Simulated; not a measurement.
# Preparing ZnO (P6_3mc) as a host crystal

Aim: the runs on the perfect crystal ZnO (P6_3mc) that a defect calculation needs first.

Main program and level: unnamed code; plane-wave PAW DFT, r2SCAN; relaxation of the host's cell and atoms; PAW set soft_1, in the first sound run; inputs show where later runs differ.

## Step 1: The starting structure

Symmetry: P6_3mc, No. 186, hexagonal system. The conventional cell has a = 3.237 Å, b = 3.237 Å, c = 5.222 Å, α = 90.00°, β = 90.00°, γ = 120.00°. Nearest to Zn lie 4 O at 1.97 to 1.98 Å. Nearest to O lie 4 Zn at 1.97 to 1.98 Å. Farther neighbours and most contacts between anions are not listed.

## Step 2: Host cell relaxation

Cell and atoms are relaxed together, until forces and stress fall under their thresholds.

cell/input.yaml

```yaml
crystal:
  lattice:
    - [3.237351, 0.0, 0.0]
    - [-1.6186755, 2.8036282, 0.0]
    - [0.0, 0.0, 5.2220613]
  atoms:
    - { symbol: Zn, position: [0.66666667, 0.33333333, 0.5005917] }
    - { symbol: Zn, position: [0.33333333, 0.66666667, 0.0005917] }
    - { symbol: O, position: [0.66666667, 0.33333333, 0.8797183] }
    - { symbol: O, position: [0.33333333, 0.66666667, 0.3797183] }
basis:
  ecutwfc: 500
  xc_grid: 2
hamiltonian:
  xc: r2scan
  pseudopotentials: { kind: paw, paw: { folder: soft_1 } }
kpoints:
  mp_grid: { grid: [10, 10, 6] }
scf:
  occupations: { method: fixed }
  max_iter: 100
relax:
  f_tol: 0.005
  max_steps: 60
  cell: {}
output:
  forces: true
  stress: true
checkpoint:
  write: "../cell.run"
  compress: false
  write_wavefunctions: false
  write_every: 100000
```

On the command line:

```console
$ dft run input.yaml --threads 32 --pin off --max-ram 84787MiB --backend cuda --events-out ev --progress --plain --runs-dir out --max-vram 78GiB
```

Numbers of over 12 decimals in the logs are rounded to 6 here.

Log:

```text
[... repeated set-up lines and file paths are left out, and long positions are rounded to six places ...]
Engine: dft, aarch64-unknown-linux-gnu
Pseudopotentials: kind: paw
Pseudopotential: Zn, paw, valence charge 12, recommended cutoff 500 eV (meta_gga), soft_1/Zn.paw
Pseudopotential: O, paw, valence charge 6, recommended cutoff 500 eV (meta_gga), soft_1/O.paw
Functional definition: r2SCAN
  parameter k0 = 0.174
  parameter k1 = 0.065
  parameter a1 = 4.9479
  exchange = r2scan_x(k0 = k0, k1 = k1, a1 = a1)
  correlation = r2scan_c
[...]
Crystal: 4 atoms, lattice volume = 47.397 Å³
Basis set: ecut = 500 eV, 1177 PW (Γ), exchange–correlation on 48×48×80 points (8 copies of the dense FFT grid, shifted against one another)
Bands: 22, of which v1, the nominal top of the filled ones, is band 18 counted from 1 (17 counted from 0)
Symmetry: 12 space group operations
Space group: P63mc (ITA 186), of the structure as read, at distance tolerance 3.6e-5 Å
k-points: 56 of 600 (time reversal used)
Non-local potential: Zn, projectors of the file, l = 0: 2, l = 1: 2, l = 2: 3, l = 3: 1
Non-local potential: O, projectors of the file, l = 0: 2, l = 1: 2, l = 2: 1
PAW form: soft (Blöchl's): semilocal exchange-correlation on the pseudo side does not see the compensation charge
PAW frozen core: Zn, regenerated for the run's functional (the file was generated under x = pbe(κ = 0.804, μ = 0.219515), c = pbe(β = 0.066725))
PAW frozen core: O, regenerated for the run's functional (the file was generated under x = pbe(κ = 0.804, μ = 0.219515), c = pbe(β = 0.066725))
PAW one-centre angular grid: Zn, 590 points (default); XC on 160 Gauss nodes
PAW one-centre angular grid: O, 302 points (default); XC on 160 Gauss nodes
Initial density: superposition of atomic densities (chi_scale 0.1, normalization cell, long waves kept (reshape's long-wave potential 0.00 eV rms))
Initial wavefunctions: pseudopotential atomic-orbital guess
[...]
Functional: x = r2scan, c = r2scan; τ floored in thin density (d = 2e-4 eV/Å³)
SCF iter   1: F=—  HF=-7790.854318 eV  |Δ(HF+E_count)|=         —  Δρ=1.24e-1  dr2=3.83e0  dr2_τ=8.62e-2  Hψ=5795
preconditioner: auto → Resta (q_TF=auto, 2.606 Å⁻¹)  ε∞=5.7  [insulator: Δε(μ)=1.673 eV  Ē_g=14.865 eV  n_scr=22 (ndim 8)  ℏωp=32.4 eV  f_vac=0.000  ε∞_Penn≈5.7]
SCF iter   2: F=—  HF=-7789.894420 eV  |Δ(HF+E_count)|=   9.60e-1  Δρ=3.01e-2  dr2=3.59e-1  dr2_τ=1.73e-2  Hψ=2858
[...]
SCF iter   9: F=-7789.864603 eV  HF=-7789.864603 eV  |Δ(HF+E_count)|=   1.92e-7  Δρ=7.76e-6  dr2=2.11e-8  dr2_τ=1.17e-9  Hψ=5592
SCF 1 converged in 9 iterations: F = -7789.864603 eV  dr2 = 2.11e-8
  greatest PAW one-centre occupation: 0.987 electrons in one spin orbital (limit 2), on the Zn atom at site 1 (counted from 0), in its partial waves of l = 2
relax step   1: F+E_penalty+E_count = -7789.86460267 eV  Δ(F+E_penalty+E_count) = +0.000e0 eV  max|allowed force component| = 6.085e-3 eV/Å  Δτ_max = 0.0000 Å  P = -0.498 GPa  Ω = 47.397 Å³  (9 SCF iters, dr2 threshold 1.00e-7 eV, accepted)
[... the SCF cycles and remarks between the steps are left out from here to the last step ...]
relax step   2: F+E_penalty+E_count = -7789.86489065 eV  Δ(F+E_penalty+E_count) = -2.880e-4 eV  max|allowed force component| = 6.223e-3 eV/Å  Δτ_max = 0.0004 Å  P = -0.235 GPa  Ω = 47.313 Å³  energy of the carried Pulay correction = +8.119e-5 eV  (4 SCF iters, dr2 threshold 4.00e-7 eV, accepted)
relax step   3: F+E_penalty+E_count = -7789.86502876 eV  Δ(F+E_penalty+E_count) = -1.381e-4 eV  max|allowed force component| = 4.030e-3 eV/Å  Δτ_max = 0.0005 Å  P = +0.006 GPa  Ω = 47.236 Å³  energy of the carried Pulay correction = +1.552e-4 eV  (5 SCF iters, dr2 threshold 1.38e-7 eV, accepted)
[...]
iter 1 solved again at ethr=1.13e-7 eV; its pass at ethr=3.10e-3 eV (dr2=4.05e-5 eV) is discarded
SCF iter   1: F=—  HF=-7789.864732 eV  |Δ(HF+E_count)|=         —  Δρ=2.14e-5  dr2=8.55e-8  dr2_τ=2.85e-8  Hψ=9381
[...]
SCF iter   2: F=—  HF=-7789.864841 eV  |Δ(HF+E_count)|=   1.08e-4  Δρ=1.48e-5  dr2=3.94e-8  dr2_τ=2.81e-9  Hψ=2292
SCF iter   3: F=—  HF=-7789.864841 eV  |Δ(HF+E_count)|=   1.30e-9  Δρ=2.55e-6  dr2=1.34e-9  dr2_τ=4.12e-10  Hψ=1977
SCF iter   4: F=—  HF=-7789.864841 eV  |Δ(HF+E_count)|=   2.51e-9  Δρ=1.02e-6  dr2=3.87e-10  dr2_τ=4.37e-11  Hψ=2128
SCF iter   5: F=—  HF=-7789.864841 eV  |Δ(HF+E_count)|=  2.02e-10  Δρ=6.17e-7  dr2=1.36e-10  dr2_τ=5.83e-12  Hψ=2127
SCF iter   6: F=-7789.864841 eV  HF=-7789.864841 eV  |Δ(HF+E_count)|=  1.29e-10  Δρ=1.91e-7  dr2=1.95e-11  dr2_τ=6.31e-13  Hψ=7044
SCF 4 converged in 6 iterations: F = -7789.864841 eV  dr2 = 1.95e-11
relax step   4: F+E_penalty+E_count = -7789.86484074 eV  Δ(F+E_penalty+E_count) = +1.880e-4 eV  max|allowed force component| = 4.052e-3 eV/Å  Δτ_max = 0.0000 Å  P = +0.006 GPa  Ω = 47.236 Å³  stress off target by 2.33e-2 GPa  SCF on the basis re-selected at this cell (its energy is not comparable with the rows above)  (6 SCF iters)
basis re-selected at this cell: Δ(F+E_penalty+E_count) = +1.880e-4 eV, ΔP = -0.000 GPa vs the last step (what re-selecting the basis moved, of the pressure what is left beyond the Pulay correction that the steps carried, after the strain that the cell walked [...]
SCF converged after 6 iterations
Free energy (F): -7789.864841 eV
Harris-Foulkes:  -7789.864841 eV  (|F-HF|=1.82e-12)
Internal energy: -7789.864841 eV  (E = F + TS)
E sigma→0 (E₀):  -7789.864841 eV
Fermi energy:    6.918175 eV
--- Per-component energies (eV) ---
  E_band       = 47.846821
  E_kinetic    = 629.975706
  E_local      = -4446.295322  (includes V_loc(G=0)·N_el)
  E_nonlocal   = 1767.647354
  E_hartree    = 1676.904727
  E_xc         = -280.241608
  E_vxc        = -304.725094  (∫ρ·V_xc dr)
  E_paw        = -4167.118773  (= ΣΔE_a)
  E_vpaw       = -970.513409  (= ΣTr[D̂ρ^β])
  E_aug_tail   = 0.000657  (compensation charges beyond the density's cutoff)
  E_vtau       = 17.947538  (kinetic-family band-sum trace: ∫τ·v_τ [+ j·A + Jᵃ·Aᵃ] dr)
  E_ewald      = -2970.308465
  E_core_change = -0.429116  (= ΣΔE_core)
  E_smearing   = -0.000000  (= −TS)
  E_closure    = -0.000000  (closes the sum)
  Σ components = -7789.864841   (vs F -7789.864841, Δ=0.00e0)
--- Forces (eV/Å), atoms counted from 1 ---
  atom   1  Zn     0.00000000     0.00000000    -0.00369246
  atom   2  Zn     0.00000000    -0.00000000    -0.00369246
  atom   3  O      0.00000000    -0.00000000     0.00441084
  atom   4  O     -0.00000000     0.00000000     0.00441084
  max |Σ_I F_I| component: 1.44e-3 eV/Å
--- Stress (GPa, compression-positive) ---
       -0.002171      -0.000000      -0.000000
        0.000000      -0.002171      -0.000000
       -0.000000      -0.000000       0.023265
  P = ⅓ Tr σ = 0.0063 GPa (0.063 kbar)
--- Band table (eV; the first three rows and the last of 56) ---
  k-point 0: bands = ["-12.2228", "-11.5049", "1.0669", "1.0669", "1.1205", "1.1882", "1.2735", "1.2735", "2.3282", "2.3282", "2.5355", [... rest cut ...]
  k-point 1: bands = ["-12.1770", "-11.5556", "1.0685", "1.0720", "1.0748", "1.0748", "1.2529", "1.2529", "2.3470", "2.3470", "2.5274", [... rest cut ...]
--- Relaxed structure (3 steps of the walk, 3 accepted, 1 SCFs on fresh bases) ---
  F+E_penalty+E_count = -7789.86484074 eV   max|allowed force component| = 4.052e-3 eV/Å   (the final SCF, on the basis selected at the relaxed cell)
  cell:  # Å, volume = 47.2360 Å³
    - [3.234895, 0.0, 0]
    - [-1.617448, 2.801502, 0]
    - [0.0, 0, 5.212208]
  atoms:
    - { symbol: Zn, position: [0.666667, 0.333333, 0.500418] }
    - { symbol: Zn, position: [0.333333, 0.666667, 0.000418] }
    - { symbol: O, position: [0.666667, 0.333333, 0.879892] }
    - { symbol: O, position: [0.333333, 0.666667, 0.379892] }
```

It took 2.9 s on 1 × NVIDIA GB200 with 32 threads of Arm Neoverse V2, shared host; peak memory 0.97 GiB; 9.5 s of CPU time.

The steps of the relaxation:

```tsv
step	energy less that of the first step (eV)	largest force component (eV/Å)	pressure (GPa)	volume (Å³)
1	0.0000	0.0061	-0.50	47.40
2	-0.0003	0.0062	-0.23	47.31
3	-0.0004	0.0040	0.01	47.24
4*	-0.0002	0.0041	0.01	47.24
```

Relaxation steps marked * repeat the geometry before them on a plane-wave basis chosen anew for their cell, so energy and pressure can jump there.

Forces are held to the 12 operations that the run works with; a distortion that breaks them can't arise in this run.

```tsv
conventional cell, symmetrised	before	after	change
a (Å)	3.237	3.235	-0.1 %
b (Å)	3.237	3.235	-0.1 %
c (Å)	5.222	5.212	-0.2 %
volume (Å³/atom)	11.85	11.81	-0.3 %
```

Final coordinates:

```xyz
4
Lattice="3.2349 0.0000 0.0000 -1.6174 2.8015 0.0000 0.0000 0.0000 5.2122" Properties=species:S:1:pos:R:3 pbc="T T T"
Zn    1.6175    0.9338    2.6083
Zn    0.0000    1.8677    0.0022
O     1.6175    0.9338    4.5862
O     0.0000    1.8677    1.9801
```

Numbers from this step:

| Quantity | Value |
| --- | --- |
| pressure | 0.006307 GPa |

## Step 3: Dielectric tensors of the host

The response to a uniform electric field gives the electronic dielectric tensor.

This step: plane-wave PAW DFPT, PBEsol; dielectric tensors, Born charges and zone-centre modes of the host; PAW set soft_1.

eps/input.yaml

```yaml
crystal:
  lattice:
    - [3.2348953597, 0.0, 0.0]
    - [-1.6174476799, 2.8015015601, 0.0]
    - [0.0, 0.0, 5.2122082498]
  atoms:
    - { symbol: Zn, position: [0.6666666667, 0.3333333333, 0.5004175113] }
    - { symbol: Zn, position: [0.3333333333, 0.6666666667, 0.0004175113] }
    - { symbol: O, position: [0.6666666667, 0.3333333333, 0.8798924887] }
    - { symbol: O, position: [0.3333333333, 0.6666666667, 0.3798924887] }
basis:
  ecutwfc: 420
hamiltonian:
  xc: pbesol
  pseudopotentials: { kind: paw, paw: { folder: soft_1 }, xc_functional: pbe }
kpoints:
  mp_grid: { grid: [9, 9, 5] }
scf:
  occupations: { method: fixed }
  max_iter: 100
phonons:
  method: dfpt
  dielectric: true
  rigid_motions: translations
```

Log:

```text
[...]
Crystal: 4 atoms, lattice volume = 47.236 Å³
Basis set: ecut = 420 eV, 941 PW (Γ), exchange–correlation on 48×48×72 points (8 copies of the dense FFT grid, shifted against one another)
Bands: 22, of which v1, the nominal top of the filled ones, is band 18 counted from 1 (17 counted from 0)
Symmetry: 12 space group operations
k-points: 115 of 405 (irreducible under 2 space group operations, time reversal used)
[...]
SCF iter   1: F=—  HF=-7685.185201 eV  |Δ(HF+E_count)|=         —  Δρ=1.10e-1  dr2=3.03e0  Hψ=11917
[...]
SCF iter   2: F=—  HF=-7684.362580 eV  |Δ(HF+E_count)|=   8.23e-1  Δρ=2.22e-2  dr2=2.12e-1  Hψ=5756
[...]
SCF iter  11: F=-7684.261888 eV  HF=-7684.261888 eV  |Δ(HF+E_count)|=  2.80e-10  Δρ=2.58e-7  dr2=2.54e-11  Hψ=15663
SCF 1 converged in 11 iterations: F = -7684.261888 eV  dr2 = 2.54e-11
[...]
the response reads at least the filled bands of the reference SCF and the lowest empty band at each k-point, and that SCF's band table does not vouch for those bands. The notice of the band table in this run's record says why
[...]
NSCF: frozen V_eff on 1 k-points
[...]
NSCF: frozen V_eff on 36 k-points, pencils in batches of 32, up to order 88
[...]
DFPT response loops at q = (0, 0, 0) (fractional): preconditioner auto → Resta (q_TF=auto, 2.608 Å⁻¹)  ε∞=9.3 (no band partly filled); β = 1.00, the filter's whole step (`scf.mixing.beta` (0.50) is not read by the response loops at its default; [...]
[...]
DFPT response loops at Γ: preconditioner auto → Resta (q_TF=auto, 2.608 Å⁻¹)  ε∞=9.3 (no band partly filled); β = 1.00, the filter's whole step (`scf.mixing.beta` (0.50) is not read by the response loops at its default; [...]
── the response to a field inside a basis, on 14×14×8 k-points: an SCF that follows is theirs, and a resumed run solves both again ──
[...]
Bands: 19, of which v1, the nominal top of the filled ones, is band 18 counted from 1 (17 counted from 0)
k-points: 224
[...]
Eigensolver: Dense (224 Hₖ)
SCF iter   1: F=—  HF=-7684.261032 eV  |Δ(HF+E_count)|=         —  Δρ=4.01e-4  dr2=1.54e-5
[...]
SCF iter   5: F=-7684.261030 eV  HF=-7684.261030 eV  |Δ(HF+E_count)|=   9.60e-8  Δρ=1.30e-5  dr2=3.27e-8
SCF 1 converged in 5 iterations: F = -7684.261030 eV  dr2 = 3.27e-8
[...]
WARN: field response: ε∞ stands inside a basis, on 14×14×8 points; [...]
SCF converged after 11 iterations
Free energy (F): -7684.261888 eV
[...]
Internal energy: -7684.261888 eV  (E = F + TS)
E sigma→0 (E₀):  -7684.261888 eV
Fermi energy:    7.140223 eV
[...]
--- Band table (eV; the first three rows and the last of 115) ---
[...]
--- Phonons (Γ-DFPT): 4 representative perturbations + reference (Σ response iterations 24) ---
  k mesh reduced under 2 symmetry operations, with k and −k counted as one. Each operation leaves every solved perturbation unchanged. A smaller set is not considered because the run solves the response to a homogeneous field
  ASR residual: 2.055e-4 → 0.000e0 eV/Å²; symmetrization residual: 2.175e-9 eV/Å²
  ASR residual per site (eV/Å²): 8.71e-5 8.71e-5 2.05e-4 2.05e-4
  Γ frequencies (cm⁻¹): 0.00 0.00 0.00 88.84 88.84 250.56 366.77 387.32 387.32 419.01 419.01 528.47
  ε∞ (high-frequency dielectric tensor):
        5.303922     0.000000    -0.000000
        0.000000     5.303922     0.000000
       -0.000000     0.000000     5.342954
  ε⁰ (static dielectric tensor: ions relaxed, cell fixed):
       10.108048     0.000000    -0.000000
        0.000000    10.108048    -0.000000
       -0.000000    -0.000000    10.971661
  ε⁰ − ε∞ (ionic part):
        4.804126    -0.000000    -0.000000
       -0.000000     4.804126    -0.000000
       -0.000000    -0.000000     5.628707
  softest optical mode at Γ: 88.84 cm⁻¹; the repairs (sum rule, projections) moved no ω² at Γ by more than (1.87 cm⁻¹)²
  Born effective charges Z* (e; rows j = field, columns β = displacement):
    site 0:
         2.10864   -0.00000   -0.00000
         0.00000    2.10864    0.00000
        -0.00000    0.00000    2.16135
    site 1:
         2.10864   -0.00000   -0.00000
         0.00000    2.10864   -0.00000
        -0.00000   -0.00000    2.16135
    site 2:
        -2.10864    0.00000    0.00000
        -0.00000   -2.10864   -0.00000
         0.00000    0.00000   -2.16135
    site 3:
        -2.10864    0.00000    0.00000
        -0.00000   -2.10864   -0.00000
         0.00000   -0.00000   -2.16135
  Z* charge neutrality: 1.723e-3 e pre-enforcement
  solved inside a basis spanned on kpoints, on 14×14×8 k-points transformed towards the longest dipole: ε∞ is read to err by 1.7e-2, Z* by 1.3e-2 e (field_mesh: kpoints solves on kpoints); Z* is corrected for what the basis lacks
  optical modes at Γ without the LO–TO term, one row a degenerate level:
      ω (cm⁻¹)  modes    IR ((D/Å)²/amu)
         88.84      2             0.0000
        250.56      1             0.0000
        366.77      1            16.7694
        387.32      2            31.9230
        419.01      2             0.0000
        528.47      1             0.0000
  optical modes at Γ + LO–TO along q̂ = [1.0000, 0.0000, 0.0000]:
      ω (cm⁻¹)  modes    IR ((D/Å)²/amu)
         88.84      2             0.0000
        250.56      1             0.0000
        366.77      1            16.7694
        387.32      1            15.9615
        419.01      2             0.0000
        528.47      1             0.0000
        534.70      1            15.9615
  optical modes at Γ + LO–TO along q̂ = [0.0000, 1.0000, 0.0000]:
      ω (cm⁻¹)  modes    IR ((D/Å)²/amu)
         88.84      2             0.0000
        250.56      1             0.0000
        366.77      1            16.7694
        387.32      1            15.9615
        419.01      2             0.0000
        528.47      1             0.0000
        534.70      1            15.9615
  optical modes at Γ + LO–TO along q̂ = [0.0000, 0.0000, 1.0000]:
      ω (cm⁻¹)  modes    IR ((D/Å)²/amu)
         88.84      2             0.0000
        250.56      1             0.0000
        387.32      2            31.9230
        419.01      2             0.0000
        525.58      1            16.7694
        528.47      1             0.0000
```

The job ended after 9.8 s (1 × NVIDIA GB200 with 32 threads; peak memory 2.4 GiB; 95 s of CPU time).

Electronic dielectric tensor:

```
5.30 0.00 0.00
0.00 5.30 0.00
0.00 0.00 5.34
```

Static dielectric tensor:

```
10.11  0.00  0.00
 0.00 10.11  0.00
 0.00  0.00 10.97
```

The principal values of the electronic dielectric tensor are 5.30, 5.30 and 5.34. The principal values of the static dielectric tensor are 10.11, 10.11 and 10.97.

(Continued in part 2 of 3.)

[Logs are printed without paths, hosts, clocks, repeated set-up lines and the standing remarks that a program may print on its own settings, such as how far it seeks lower states.]

[Hosts, paths, dates, database ids (printed as entryN), source tags and the programs' standing remarks are cut or masked in the printed files.]

[Runs of the host that timed out are not shown.]

[For some hosts the program warned that the k-mesh of the response run may be too coarse for force constants and the static dielectric constant; such warnings are not always shown.]
